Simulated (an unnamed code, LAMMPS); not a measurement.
**What do other settings change for aqueous Mg2+ and SO4 2-, 1.6 mol of salt per kg of water at 330 K (111 atoms)?**

Density of this cell: 1.19 g/cm³. The cell holds 111 atoms: 39 O, 1 S, 70 H and 1 Mg. Cell: a = 10.165 Å, b = 10.165 Å, c = 10.165 Å, α = 90.0°, β = 90.0°, γ = 90.0°. 35 H2O, 1 Mg2+, 1 SO4 2- placed at random, at 1.19 g/cm³; overlaps pushed apart, then 10 ps at 420 K with divalent ions of Li, Roberts, Chakravorty and Merz (J. Chem. Theory Comput. 9, 2733 (2013)); MMFF94 bonds, angles, torsions, charges and radii (Halgren, J. Comput. Chem. 17, 490 (1996)) in harmonic and 12-6 forms; SPC/E water (Berendsen, Grigera and Straatsma, J. Phys. Chem. 91, 6269 (1987)); charges of ions scaled by 0.85. Snapshot after 20 ps at 330 K and fixed volume.

Geometry: as in the input.

Reference run: Kohn-Sham DFT, PBE+D3(BJ), PAW (set soft_2), plane waves (unnamed code), cutoff 420 eV, Γ point, gaussian smearing of 0.05 eV.

- r.m.s. force component: 0.5985 eV/Å
- pressure: -0.9715 GPa
- gap (highest filled to lowest empty level): 4.486 eV
- SCF cycles: 9
- time: 8 s on 8 threads of Arm Neoverse V1, shared host

Q: Estimate how much each variant changes the results, and its time and memory.
- dispersion D3(BJ)+ATM
- functional HSE06+D3(BJ)
- spin polarised
- support functions high
- norm-conserving potentials (1240 eV)
- k-mesh 2×2×2

Differences are against the plane-wave reference (Kohn-Sham DFT, PBE+D3(BJ), PAW (set soft_2), plane waves), whose r.m.s. force component is 0.599 eV/Å. Energies are set beside the reference only for runs with its functional, potentials and electron count. Times are for 8 threads of Arm Neoverse V1, shared host. The reference's time includes ELF and grids, which some other runs skip.

```
                                 run  Δ force, r.m.s. (meV/Å)  share of r.m.s. force (%)  Δ energy (meV/atom)  Δ pressure (GPa)  Δ gap (eV)  cycles     time  host memory (GiB)
                           reference                        -                          -                    -                 -           -       9      8 s                1.2
               dispersion D3(BJ)+ATM                    0.236                     0.0394                    -            0.0673           0       9    8.9 s                1.2
             functional HSE06+D3(BJ)                      360                       60.1                    -             -2.57        1.86      15     78 s                2.5
                    spin polarised §                    0.012                     0.0019                    0                 0           0      11    8.5 s                1.4
              support functions high                     12.1                       2.03                -6.25            -0.086      8.0e-4      17  4.5 min                8.4
norm-conserving potentials (1240 eV)                     23.4                       3.91                    -            -0.180     -0.0106      11     26 s                4.1
                        k-mesh 2×2×2                     3.13                      0.523               -0.750           -0.0086     -0.0011       9     51 s                8.7
```

§ No starting moments were typed, so this run doesn't test for magnetism.

Among the changes of functional, dispersion, potentials or spin set against this reference that can be judged, functional HSE06+D3(BJ) moves the forces most, by 360 meV/Å r.m.s. (60 %). Left aside here: spin polarised (0.012 meV/Å). Among numerical settings the force difference runs from 3.1 meV/Å (k-mesh 2×2×2) to 12 meV/Å (support functions high). At 111 atoms the run with support functions high takes roughly 34 times the time of plane waves (whose run also made extra analyses, so the like-for-like ratio is larger), in 17 SCF cycles against 9. In energy the support functions at preset levels lie below plane waves at 420 eV. Their grid holds more waves than that cutoff, so part of the difference is likely the reference's own basis error. The gap changes by +1.86 eV with HSE06 (besides, the parameters of the dispersion term change with the functional). 

[Logs are printed without paths, hosts, clocks, repeated set-up lines and the standing remarks that a program may print on its own settings, such as how far it seeks lower states.]

[Hosts, paths, dates, database ids (printed as entryN), source tags and the programs' standing remarks are cut or masked in the printed files.]

[The MMFF94 radii named for the starting cell were scaled by 0.96; in molecules described by MMFF94, hydrogen bound to N, O or S took a small fixed 12-6 site in their place.]
